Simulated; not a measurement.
# The complex V_Mg-Cl_F in MgF2 (P4_2/mnm) at charge −1

Wanted: the geometry of V_Mg-Cl_F at charge −1 in MgF2 (P4_2/mnm), and the states that it brings. We take a cell of 72 host atoms with 1 site emptied and Cl put on another atom's site.

Method: plane-wave PAW DFT, PBEsol; relaxation and single points of a defect supercell at fixed charge in a uniform background.

### 1. Set-up

The cell holds 71 atoms: 23 Mg, 47 F and 1 Cl. Cell: a = 9.279 Å, b = 9.279 Å, c = 9.191 Å, α = 90.0°, β = 90.0°, γ = 90.0°. It derives from MgF2 (space group P4_2/mnm). Nearest the centre at fractional (0.576, 0.576, 0.667): Cl70 at 1.00 Å, F28 at 2.24 Å, F48 at 2.24 Å, F54 at 2.24 Å, F34 at 2.24 Å, Mg61 at 2.75 Å, Mg67 at 2.75 Å, F15 at 2.99 Å. The cell carries charge −1.

Coordinates:

```xyz
71
Lattice="9.2787 0.0000 0.0000 0.0000 9.2787 0.0000 0.0000 0.0000 9.1909" Properties=species:S:1:pos:R:3 pbc="T T T"
Mg    2.3197    2.3197    1.5318
Mg    0.0000    0.0000    0.0000
F     3.2315    3.2315    0.0000
F     3.7276    0.9118    1.5318
F     1.4079    1.4079    0.0000
F     0.9118    3.7276    1.5318
Mg    2.3197    2.3197    4.5955
Mg    0.0000    0.0000    3.0636
F     3.2315    3.2315    3.0636
F     3.7276    0.9118    4.5955
F     1.4079    1.4079    3.0636
F     0.9118    3.7276    4.5955
Mg    2.3197    2.3197    7.6591
Mg    0.0000    0.0000    6.1273
F     3.2315    3.2315    6.1273
F     3.7276    0.9118    7.6591
F     1.4079    1.4079    6.1273
F     0.9118    3.7276    7.6591
Mg    2.3197    6.9591    1.5318
Mg    0.0000    4.6394    0.0000
F     3.2315    7.8709    0.0000
F     3.7276    5.5512    1.5318
F     1.4079    6.0472    0.0000
F     0.9118    8.3669    1.5318
Mg    2.3197    6.9591    4.5955
Mg    0.0000    4.6394    3.0636
F     3.2315    7.8709    3.0636
F     3.7276    5.5512    4.5955
F     1.4079    6.0472    3.0636
F     0.9118    8.3669    4.5955
Mg    2.3197    6.9591    7.6591
Mg    0.0000    4.6394    6.1273
F     3.2315    7.8709    6.1273
F     3.7276    5.5512    7.6591
F     1.4079    6.0472    6.1273
F     0.9118    8.3669    7.6591
Mg    6.9591    2.3197    1.5318
Mg    4.6394    0.0000    0.0000
F     7.8709    3.2315    0.0000
F     8.3669    0.9118    1.5318
F     6.0472    1.4079    0.0000
F     5.5512    3.7276    1.5318
Mg    6.9591    2.3197    4.5955
Mg    4.6394    0.0000    3.0636
F     7.8709    3.2315    3.0636
F     8.3669    0.9118    4.5955
F     6.0472    1.4079    3.0636
F     5.5512    3.7276    4.5955
Mg    6.9591    2.3197    7.6591
Mg    4.6394    0.0000    6.1273
F     7.8709    3.2315    6.1273
F     8.3669    0.9118    7.6591
F     6.0472    1.4079    6.1273
F     5.5512    3.7276    7.6591
Mg    6.9591    6.9591    1.5318
Mg    4.6394    4.6394    0.0000
F     7.8709    7.8709    0.0000
F     8.3669    5.5512    1.5318
F     6.0472    6.0472    0.0000
F     5.5512    8.3669    1.5318
Mg    6.9591    6.9591    4.5955
Mg    4.6394    4.6394    3.0636
F     7.8709    7.8709    3.0636
F     8.3669    5.5512    4.5955
F     6.0472    6.0472    3.0636
F     5.5512    8.3669    4.5955
Mg    6.9591    6.9591    7.6591
F     7.8709    7.8709    6.1273
F     8.3669    5.5512    7.6591
Cl    6.0472    6.0472    6.1273
F     5.5512    8.3669    7.6591
```

The host's dielectric constants go in as inputs: (2.03, 2.03, 2.06) for the electrons alone, (5.73, 5.73, 4.84) with the ions, from a response run on this crystal (DFPT, PBEsol) at that run's own cell.

The cell's shortest repeat is 9.2 Å.

Spin is on, and the cell's moment is fixed at 1 μB.

### 2. Relaxation, PBEsol

Each atom starts 0.05 Å or so off its site in a random direction: a symmetric start keeps its symmetry, and would miss off-centre moves and Jahn–Teller distortions. Forces are taken at one point at (¼, ¼, ¼). The cell holds 1 electron more than the neutral one, with a uniform background that keeps it neutral on the whole. The electron count is odd, so at least one spin is unpaired; this run locks the moment at 1 μB.

Contents of qm1_M1.relax/input.yaml:

```yaml
crystal:
  lattice:
    - [4.63936861, 0.0, 0.0]
    - [0.0, 4.63936861, 0.0]
    - [0.0, 0.0, 3.06364118]
  atoms:
    - { symbol: Mg, position: [0.5, 0.5, 0.5] }
    - { symbol: Mg, position: [0.0, 0.0, 0.0] }
    - { symbol: F, position: [0.69653738, 0.69653738, 0.0] }
    - { symbol: F, position: [0.80346262, 0.19653738, 0.5] }
    - { symbol: F, position: [0.30346262, 0.30346262, 0.0] }
    - { symbol: F, position: [0.19653738, 0.80346262, 0.5] }
  supercell: [2, 2, 3]
  defects: [{ vacancy: 67 }, { substitution: { at: 70, symbol: Cl } }]
total_charge: -1
basis:
  ecutwfc: 420
  xc_grid: 2
hamiltonian:
  xc: pbesol
  pseudopotentials: { kind: paw, paw: { folder: soft_1 }, xc_functional: pbe }
kpoints:
  mp_grid: { grid: [1, 1, 1], shift: [0.25, 0.25, 0.25] }
magnetization:
  spin_polarized: true
  initial_magnetization: 1
  spin_locking: { lock_magnetization: hard }
scf:
  occupations: { method: fixed }
  max_iter: 60
output:
  forces: true
  charged_corrections:
    epsilon: [2.03, 2.03, 2.06]
    static_epsilon: [5.73, 5.73, 4.84]
    defect_position: [0.575866, 0.575866, 0.666667]
relax:
  f_tol: 0.02
  max_steps: 80
  random_displacement: { amplitude: 0.05, seed: 3765 }
checkpoint:
  write: "../qm1_M1.relax.run"
  compress: false
  write_wavefunctions: true
  write_every: 100000
```

Command:

```console
> dft run input.yaml --threads 4 --pin off --max-ram 15073MiB --backend cpu --events-out ev --progress --plain --runs-dir out
```

Numbers of over 12 decimals in the logs are rounded to 6 here.

Output:

```text
[... repeated set-up lines and file paths are left out, and long positions are rounded to six places ...]
Engine: dft, aarch64-unknown-linux-gnu
Pseudopotentials: kind: paw
Pseudopotential: Mg, paw, valence charge 10, recommended cutoff 420 eV (normal), soft_1/Mg.paw
Pseudopotential: F, paw, valence charge 7, recommended cutoff 420 eV (normal), soft_1/F.paw
Pseudopotential: Cl, paw, valence charge 7, recommended cutoff 420 eV (normal), soft_1/Cl.paw
Functional definition: PBEsol
  exchange = pbesol_x
  correlation = pbesol_c
Crystal: 71 atoms, lattice volume = 791.292 Å³
Basis set: ecut = 420 eV, 15483 PW (Γ), exchange–correlation on 128×128×128 points (8 copies of the dense FFT grid, shifted against one another)
Bands: 355, of which v1, the nominal top of the filled ones, is band 284 counted from 1 (283 counted from 0)
Symmetry: 1 space group operations
k-points: 1
Non-local potential: Mg, projectors of the file, l = 0: 3, l = 1: 2, l = 2: 1
Non-local potential: F, projectors of the file, l = 0: 2, l = 1: 2, l = 2: 1
Non-local potential: Cl, projectors of the file, l = 0: 2, l = 1: 2, l = 2: 1
PAW form: soft (Blöchl's): semilocal exchange-correlation on the pseudo side does not see the compensation charge
PAW frozen core: Mg, regenerated for the run's functional, and the local potential with it (the file was generated under x = pbe(κ = 0.804, μ = 0.219515), c = pbe(β = 0.066725))
PAW frozen core: F, regenerated for the run's functional, and the local potential with it (the file was generated under x = pbe(κ = 0.804, μ = 0.219515), c = pbe(β = 0.066725))
PAW frozen core: Cl, regenerated for the run's functional, and the local potential with it (the file was generated under x = pbe(κ = 0.804, μ = 0.219515), c = pbe(β = 0.066725))
PAW one-centre angular grid: Mg, 110 points (default); XC on 64 Gauss nodes
PAW one-centre angular grid: F, 110 points (default); XC on 64 Gauss nodes
PAW one-centre angular grid: Cl, 110 points (default); XC on 64 Gauss nodes
Initial density: superposition of atomic densities (chi_scale 0.1, normalization cell, long waves kept (reshape's long-wave potential 0.48 eV rms))
Starting moments: Σ|m| = 1 μB on 71 of 71 sites
Initial wavefunctions: pseudopotential atomic-orbital guess
Functional: x = pbesol(κ = 0.804, μ = 0.123457), c = pbesol(β = 0.046)
SCF iter   1: F=—  HF=-82788.539798 eV  |F-HF|=—  |Δ(HF+E_count)|=         —  Δρ=6.45e-2 (↑5.72e-2 ↓6.45e-2)  dr2=8.35e1  dr2_m=1.07e0  M=1.000 μB ∫|m|=1.080 μB  β_m=0.30  ethr=3.10e-3  ⟨swp⟩=4.0  Hψ=2406  notcnv=0  defer=134
preconditioner: auto → Resta (q_TF=auto, 2.581 Å⁻¹)  ε∞=3.0  [insulator: Δε(μ)=0.324 eV  Ē_g=18.064 eV  n_scr=250 (ndim 8)  ℏωp=25.8 eV  f_vac=0.007  ε∞_Penn≈3.0]
spin=Collinear: Resta preconditioning applied to the charge; magnetization (m = ρ↑ − ρ↓) channel mixes plain (no charge-response kernel on spin).
SCF iter   2: F=—  HF=-82770.155713 eV  |F-HF|=—  |Δ(HF+E_count)|=    1.84e1  Δρ=3.85e-2 (↑3.26e-2 ↓3.85e-2)  dr2=3.20e1  dr2_m=5.30e-1  M=1.000 μB ∫|m|=1.085 μB  β_m=0.44  ethr=3.10e-3  ⟨swp⟩=2.0  Hψ=1288  notcnv=0  defer=134
SCF iter   3: F=—  HF=-82764.468290 eV  |F-HF|=—  |Δ(HF+E_count)|=    5.69e0  Δρ=3.96e-2 (↑1.69e-2 ↓3.96e-2)  dr2=2.09e1  dr2_m=1.64e0  M=1.000 μB ∫|m|=1.151 μB  β_m=0.42  ethr=3.10e-3  ⟨swp⟩=2.5  Hψ=1289  notcnv=0  defer=135
SCF iter   4: F=—  HF=-82762.176225 eV  |F-HF|=—  |Δ(HF+E_count)|=    2.29e0  Δρ=1.93e-2 (↑7.32e-3 ↓1.93e-2)  dr2=5.35e0  dr2_m=5.27e-1  M=1.000 μB ∫|m|=1.127 μB  β_m=0.51  ethr=3.10e-3  ⟨swp⟩=2.0  Hψ=1063  notcnv=0  defer=137
SCF iter   5: F=—  HF=-82761.653255 eV  |F-HF|=—  |Δ(HF+E_count)|=   5.23e-1  Δρ=2.42e-2 (↑5.99e-3 ↓2.42e-2)  dr2=5.42e0  dr2_m=8.24e-1  M=1.000 μB ∫|m|=1.099 μB  β_m=0.45  ethr=9.43e-4  ⟨swp⟩=3.0  Hψ=883  notcnv=0  defer=138
SCF iter   6: F=—  HF=-82761.469140 eV  |F-HF|=—  |Δ(HF+E_count)|=   1.84e-1  Δρ=2.01e-2 (↑3.07e-3 ↓2.01e-2)  dr2=3.50e0  dr2_m=6.34e-1  M=1.000 μB ∫|m|=1.105 μB  β_m=0.39  ethr=9.43e-4  ⟨swp⟩=2.0  Hψ=1062  notcnv=0  defer=138
SCF iter   7: F=—  HF=-82761.314529 eV  |F-HF|=—  |Δ(HF+E_count)|=   1.55e-1  Δρ=1.65e-2 (↑2.15e-3 ↓1.65e-2)  dr2=2.34e0  dr2_m=4.69e-1  M=1.000 μB ∫|m|=1.100 μB  β_m=0.36  ethr=6.17e-4  ⟨swp⟩=2.5  Hψ=880  notcnv=0  defer=139
SCF iter   8: F=—  HF=-82761.238608 eV  |F-HF|=—  |Δ(HF+E_count)|=   7.59e-2  Δρ=1.35e-2 (↑2.14e-3 ↓1.35e-2)  dr2=1.67e0  dr2_m=3.13e-1  M=1.000 μB ∫|m|=1.099 μB  β_m=0.31  ethr=4.13e-4  ⟨swp⟩=2.0  Hψ=917  notcnv=0  defer=137
SCF iter   9: F=—  HF=-82761.136597 eV  |F-HF|=—  |Δ(HF+E_count)|=   1.02e-1  Δρ=8.39e-3 (↑1.75e-3 ↓8.39e-3)  dr2=5.78e-1  dr2_m=1.29e-1  M=1.000 μB ∫|m|=1.068 μB  β_m=0.33  ethr=2.94e-4  ⟨swp⟩=2.0  Hψ=878  notcnv=0  defer=139
SCF iter  10: F=—  HF=-82761.202224 eV  |F-HF|=—  |Δ(HF+E_count)|=   6.56e-2  Δρ=1.91e-2 (↑1.09e-3 ↓1.91e-2)  dr2=3.21e0  dr2_m=6.34e-1  M=1.000 μB ∫|m|=1.089 μB  β_m=0.31  ethr=1.02e-4  ⟨swp⟩=2.0  Hψ=726  notcnv=0  defer=139  recentre
SCF iter  11: F=—  HF=-82761.147853 eV  |F-HF|=—  |Δ(HF+E_count)|=   5.44e-2  Δρ=7.67e-3 (↑1.06e-3 ↓7.67e-3)  dr2=4.99e-1  dr2_m=1.10e-1  M=1.000 μB ∫|m|=1.078 μB  β_m=0.31  ethr=1.02e-4  ⟨swp⟩=2.0  Hψ=919  notcnv=0  defer=136
SCF iter  12: F=—  HF=-82761.170270 eV  |F-HF|=—  |Δ(HF+E_count)|=   2.24e-2  Δρ=1.06e-2 (↑5.04e-4 ↓1.06e-2)  dr2=8.77e-1  dr2_m=2.01e-1  M=1.000 μB ∫|m|=1.090 μB  β_m=0.27  ethr=8.80e-5  ⟨swp⟩=2.0  Hψ=739  notcnv=0  defer=139
SCF iter  13: F=—  HF=-82761.157654 eV  |F-HF|=—  |Δ(HF+E_count)|=   1.26e-2  Δρ=6.20e-3 (↑3.39e-4 ↓6.20e-3)  dr2=3.21e-1  dr2_m=6.82e-2  M=1.000 μB ∫|m|=1.079 μB  β_m=0.36  ethr=8.80e-5  ⟨swp⟩=2.0  Hψ=578  notcnv=0  defer=138
SCF iter  14: F=—  HF=-82761.143280 eV  |F-HF|=—  |Δ(HF+E_count)|=   1.44e-2  Δρ=7.69e-3 (↑1.92e-4 ↓7.69e-3)  dr2=4.80e-1  dr2_m=1.08e-1  M=1.000 μB ∫|m|=1.081 μB  β_m=0.41  ethr=5.65e-5  ⟨swp⟩=1.5  Hψ=713  notcnv=0  defer=134
SCF iter  15: F=—  HF=-82761.139789 eV  |F-HF|=—  |Δ(HF+E_count)|=   3.49e-3  Δρ=8.91e-3 (↑1.73e-4 ↓8.91e-3)  dr2=5.91e-1  dr2_m=1.42e-1  M=1.000 μB ∫|m|=1.081 μB  β_m=0.27  ethr=5.65e-5  ⟨swp⟩=1.0  Hψ=758  notcnv=0  defer=137
SCF iter  16: F=—  HF=-82761.133235 eV  |F-HF|=—  |Δ(HF+E_count)|=   6.55e-3  Δρ=8.20e-3 (↑1.65e-4 ↓8.20e-3)  dr2=4.95e-1  dr2_m=1.22e-1  M=1.000 μB ∫|m|=1.077 μB  β_m=0.28  ethr=5.65e-5  ⟨swp⟩=1.0  Hψ=576  notcnv=0  defer=134
SCF iter  17: F=—  HF=-82761.138569 eV  |F-HF|=—  |Δ(HF+E_count)|=   5.33e-3  Δρ=9.24e-3 (↑2.15e-4 ↓9.24e-3)  dr2=6.31e-1  dr2_m=1.53e-1  M=1.000 μB ∫|m|=1.069 μB  β_m=0.26  ethr=5.65e-5  ⟨swp⟩=1.5  Hψ=577  notcnv=0  defer=134
[...]
relax step   5: F+E_penalty+E_count = -82764.93968768 eV  Δ(F+E_penalty+E_count) = +4.048e-3 eV  max|allowed force component| = 1.928e-1 eV/Å  Δτ_max = 0.0542 Å  (8 SCF iters, dr2 threshold 2.55e-6 eV, rejected (line search))
relax step   6: F+E_penalty+E_count = -82764.96438536 eV  Δ(F+E_penalty+E_count) = -2.065e-2 eV  max|allowed force component| = 2.902e-2 eV/Å  Δτ_max = 0.0267 Å  (10 SCF iters, accepted)
SCF iter   1: F=—  HF=-82764.964734 eV  |F-HF|=—  |Δ(HF+E_count)|=         —  Δρ=6.87e-4 (↑5.34e-4 ↓6.87e-4)  dr2=4.08e-3  dr2_m=3.49e-4  M=1.000 μB ∫|m|=1.076 μB  β_m=0.30  ethr=1.38e-5  ⟨swp⟩=5.0  Hψ=1276  notcnv=0  defer=139
SCF iter   2: F=—  HF=-82764.964506 eV  |F-HF|=—  |Δ(HF+E_count)|=   2.29e-4  Δρ=4.58e-4 (↑3.79e-4 ↓4.58e-4)  dr2=1.87e-3  dr2_m=1.34e-4  M=1.000 μB ∫|m|=1.076 μB  β_m=0.57  ethr=7.20e-7  ⟨swp⟩=1.5  Hψ=759  notcnv=0  defer=138
SCF iter   3: F=—  HF=-82764.964535 eV  |F-HF|=—  |Δ(HF+E_count)|=   2.93e-5  Δρ=3.12e-4 (↑1.16e-4 ↓3.12e-4)  dr2=9.24e-4  dr2_m=1.10e-4  M=1.000 μB ∫|m|=1.076 μB  β_m=0.47  ethr=3.30e-7  ⟨swp⟩=2.5  Hψ=1054  notcnv=0  defer=136
SCF iter   4: F=—  HF=-82764.964437 eV  |F-HF|=—  |Δ(HF+E_count)|=   9.82e-5  Δρ=3.92e-5 (↑2.86e-5 ↓3.92e-5)  dr2=1.77e-5  dr2_m=1.16e-6  M=1.000 μB ∫|m|=1.076 μB  β_m=0.55  ethr=1.63e-7  ⟨swp⟩=2.0  Hψ=876  notcnv=0  defer=134
SCF iter   5: F=—  HF=-82764.966249 eV  |F-HF|=—  |Δ(HF+E_count)|=   1.81e-3  Δρ=3.83e-5 (↑1.51e-5 ↓3.83e-5)  dr2=1.36e-5  dr2_m=1.77e-6  M=1.000 μB ∫|m|=1.076 μB  β_m=0.50  ethr=3.11e-9  ⟨swp⟩=2.0  Hψ=983  notcnv=0  defer=134
SCF iter   6: F=—  HF=-82764.966248 eV  |F-HF|=—  |Δ(HF+E_count)|=   1.72e-7  Δρ=7.81e-6 (↑5.71e-6 ↓7.81e-6)  dr2=8.73e-7  dr2_m=4.66e-8  M=1.000 μB ∫|m|=1.076 μB  β_m=0.52  ethr=2.39e-9  ⟨swp⟩=2.0  Hψ=875  notcnv=0  defer=134
SCF iter   7: F=—  HF=-82764.966249 eV  |F-HF|=—  |Δ(HF+E_count)|=   1.95e-7  Δρ=3.20e-6 (↑2.44e-6 ↓3.20e-6)  dr2=1.56e-7  dr2_m=5.99e-9  M=1.000 μB ∫|m|=1.076 μB  β_m=0.57  ethr=1.54e-10  ⟨swp⟩=2.0  Hψ=983  notcnv=0  defer=134
iter 8 did not close the SCF: its close was put off for a magnetic moment that had not settled (scf_convergence_deferred on its scf_iter line)
SCF iter   8: F=-82764.966249 eV  HF=-82764.966249 eV  |F-HF|=1.14e-9  |Δ(HF+E_count)|=   3.79e-8  Δρ=1.49e-6 (↑1.10e-6 ↓1.49e-6)  dr2=3.27e-8  dr2_m=1.07e-9  M=1.000 μB ∫|m|=1.076 μB  β_m=0.58  ethr=1.76e-11  ⟨swp⟩=4.0  Hψ=2007  notcnv=0
SCF iter   9: F=-82764.966249 eV  HF=-82764.966249 eV  |F-HF|=1.22e-9  |Δ(HF+E_count)|=   9.58e-9  Δρ=4.37e-7 (↑3.43e-7 ↓4.37e-7)  dr2=3.23e-9  dr2_m=1.15e-10  M=1.000 μB ∫|m|=1.076 μB  ethr=5.77e-12  ⟨swp⟩=2.0  Hψ=1884  notcnv=0
SCF 7 converged in 9 iterations: F = -82764.966249 eV  dr2 = 3.23e-9
relax step   7: F+E_penalty+E_count = -82764.96624869 eV  Δ(F+E_penalty+E_count) = -1.863e-3 eV  max|allowed force component| = 6.130e-3 eV/Å  Δτ_max = 0.0178 Å  (9 SCF iters, accepted)
NSCF: frozen V_eff on 1 k-points
the band table was solved once a step of the walk had ended and its energy, with any forces and stress, was formed, with the checks that follow a solve (3005 applications of the Hamiltonian). They found nothing against the state; [...]
SCF converged after 9 iterations
Stability checked in part: among states of this total moment the steps that led to this state did not find it unstable. No probe was made; neither looks for a lower state of another moment (fixed_total_moment; see scf.lower_state_search)
Magnetization: 1.0000 μB (284.0000 up, 283.0000 down)
Absolute magnetization: 1.0773 μB (∫|ρ↑−ρ↓|, with the PAW one-centre terms)
Spin contamination: 0.0016 ħ² per cell (⟨S²⟩ above its minimum at these occupations)
Per-site moments (μB) at R_I (Å): [(-9.389023366789948e-6, 0.812757), (-3.985188704459084e-7, 0.813657), (0.00167699, 0.812776), [... 68 left out ...]
Free energy (F): -82764.966249 eV
Harris-Foulkes:  -82764.966249 eV  (|F-HF|=1.22e-9)
Internal energy: -82764.966249 eV  (E = F + TS)
E sigma→0 (E₀):  -82764.966249 eV
Fermi energy:    3.196823 (↑ 2.949303, ↓ 3.196823) eV
--- Per-component energies (eV) ---
  E_band       = -9573.889648
  E_kinetic    = 11141.672979
  E_local      = -65503.055724  (includes V_loc(G=0)·N_el)
  E_nonlocal   = 8640.186228
  E_hartree    = 23049.538756
  E_xc         = -4318.184611
  E_vxc        = -5556.239436  (∫ρ·V_xc dr)
  E_paw        = -16626.544829  (= ΣΔE_a)
  E_vpaw       = -4395.560018  (= ΣTr[D̂ρ^β])
  E_aug_tail   = 0.029105  (compensation charges beyond the density's cutoff)
  E_ewald      = -39152.035224
  E_core_change = 3.427071  (= ΣΔE_core)
  E_smearing   = -0.000000  (= −TS)
  E_closure    = -0.000000  (closes the sum)
  E_deformation_potential = -12.689144  (in the stress; not in F)
  Σ components = -82764.966249   (vs F -82764.966249, Δ=0.00e0)
--- Forces (eV/Å), atoms counted from 1 ---
  atom   1  Mg    -0.00321660    -0.00299345     0.00024884
  atom   2  Mg     0.00006830     0.00096413     0.00203839
  [... 12 atoms left out ...]
  atom  15  F      0.00032829     0.00056707     0.00049467
  [... 12 atoms left out ...]
  atom  28  F     -0.00336018     0.00071036    -0.00242145
  [... 5 atoms left out ...]
  atom  34  F     -0.00354757    -0.00084492     0.00196453
  [... 13 atoms left out ...]
  atom  48  F     -0.00273797    -0.00084937    -0.00052382
  [... 5 atoms left out ...]
  atom  54  F     -0.00013608    -0.00320020     0.00393415
  [... 6 atoms left out ...]
  atom  61  Mg    -0.00068817    -0.00046720     0.00591106
  atom  62  Mg     0.00298389     0.00613058     0.00413291
  [... 2 atoms left out ...]
  atom  65  F      0.00004744     0.00005980    -0.00359069
  [... 1 atom left out ...]
  atom  67  Mg    -0.00074106    -0.00090885    -0.00569648
  [... 2 atoms left out ...]
  atom  70  Cl    -0.00118267    -0.00239280    -0.00039119
  [... 1 atom left out ...]
  max |Σ_I F_I| component: 2.40e-5 eV/Å
--- Charged-cell corrections in eV (Makov–Payne, q = -1.000 e, ε = [5.730, 5.730, 4.840]) ---
  F (periodic)     = -82764.966249  (uncorrected; the corrections below are reported, never added to it)
  E_corr1          = +0.406973  (monopole, q²α_M/2ε̄L, of the cell on which ε is isotropic)
  F Makov-Payne    = -82764.559276  (F + E_corr1; no measured alignment; for a localised charge, not one spread in a band: unchecked)
  no potential alignment in this run, which stands beside a crystal: run the host's input off dft write-host-input, and read the two finished runs by dft place-levels (neither reads a slab, a wire or a sheet, whose cell leaves a vacuum)
--- Band table (eV) ---
  k-point 0 ↑: bands = ["-68.7514", "-68.7506", "-68.5567", "-68.5371", [... 347 left out ...] "17.6720", "17.6884", "17.7200", "17.7939"]
  k-point 0 ↓: bands = ["-68.7521", "-68.7513", "-68.5568", "-68.5372", [... 347 left out ...] "17.6890", "17.6963", "17.7262", "17.7990"]
--- Relaxed structure (7 steps of the walk, 6 accepted, 0 SCFs on fresh bases) ---
  F+E_penalty+E_count = -82764.96624869 eV   max|allowed force component| = 6.130e-3 eV/Å
  atoms:
    - { symbol: Mg, position: [0.251029, 0.251928, 0.166722] }
    - { symbol: Mg, position: [0.002982, 0.003993, 0.000762] }
    [... 12 atoms left out ...]
    - { symbol: F, position: [0.342726, 0.343627, 0.666763] }
    [... 12 atoms left out ...]
    - { symbol: F, position: [0.389729, 0.609032, 0.475393] }
    [... 5 atoms left out ...]
    - { symbol: F, position: [0.392679, 0.610738, 0.856333] }
    [... 13 atoms left out ...]
    - { symbol: F, position: [0.609763, 0.393356, 0.477020] }
    [... 5 atoms left out ...]
    - { symbol: F, position: [0.608151, 0.390546, 0.858005] }
    [... 6 atoms left out ...]
    - { symbol: Mg, position: [0.752953, 0.754447, 0.492361] }
    - { symbol: Mg, position: [0.499834, 0.500990, 0.337456] }
    [... 2 atoms left out ...]
    - { symbol: F, position: [0.654369, 0.655575, 0.330169] }
    [... 1 atom left out ...]
    - { symbol: Mg, position: [0.753542, 0.753871, 0.841064] }
    [... 2 atoms left out ...]
    - { symbol: Cl, position: [0.607566, 0.608410, 0.666686] }
    [... 1 atom left out ...]
```

Wall time 5.2 min (4 threads of Arm Neoverse V2, shared host); peak memory 3.1 GiB; 20 min of CPU time.

Step by step:

```csv
step,energy less that of the first step (eV),largest force component (eV/Å)
1,0.0000,5.9203
2,-2.1013,2.7741
3,-3.5698,1.0694
4,-3.8156,0.2021
5,-3.8116,0.1928
6,-3.8363,0.0290
7,-3.8381,0.0061
```

Relaxation step 5 was tried and not accepted.

The atoms that moved most (Å, from the sites as typed, ahead of the random displacement, the mean shift of all atoms taken out):

```csv
atom,dx,dy,dz,length
Cl70,-0.406,-0.406,0.000,0.575
F28,-0.108,0.095,-0.227,0.268
F54,0.095,-0.108,0.226,0.268
F48,0.110,-0.082,-0.212,0.252
F34,-0.080,0.111,0.211,0.252
F41,0.063,-0.085,0.026,0.109
F29,-0.084,0.062,-0.026,0.108
F27,-0.054,0.079,-0.021,0.098
```

The largest force component ends at 0.0061 eV/Å, within the tolerance of 0.02 eV/Å. The energy fell by 3.84 eV, counted from the randomly displaced start.

Neighbours of the ideal centre at the end:

```csv
atom,distance (Å)
Cl70,0.422
F48,2.450
F34,2.456
F54,2.478
F28,2.484
Mg61,2.831
Mg67,2.831
F15,3.053
```

[end of part 1 of 2]

[Logs are printed without paths, hosts, clocks, repeated set-up lines and the standing remarks that a program may print on its own settings, such as how far it seeks lower states.]

[Hosts, paths, dates, database ids (printed as entryN), source tags and the programs' standing remarks are cut or masked in the printed files.]

[A defect's name tells the site on which it was built; relaxed atoms can leave that site.]

[For some hosts the program warned that the k-mesh of the response run may be too coarse for force constants and the static dielectric constant; such warnings are not shown here.]
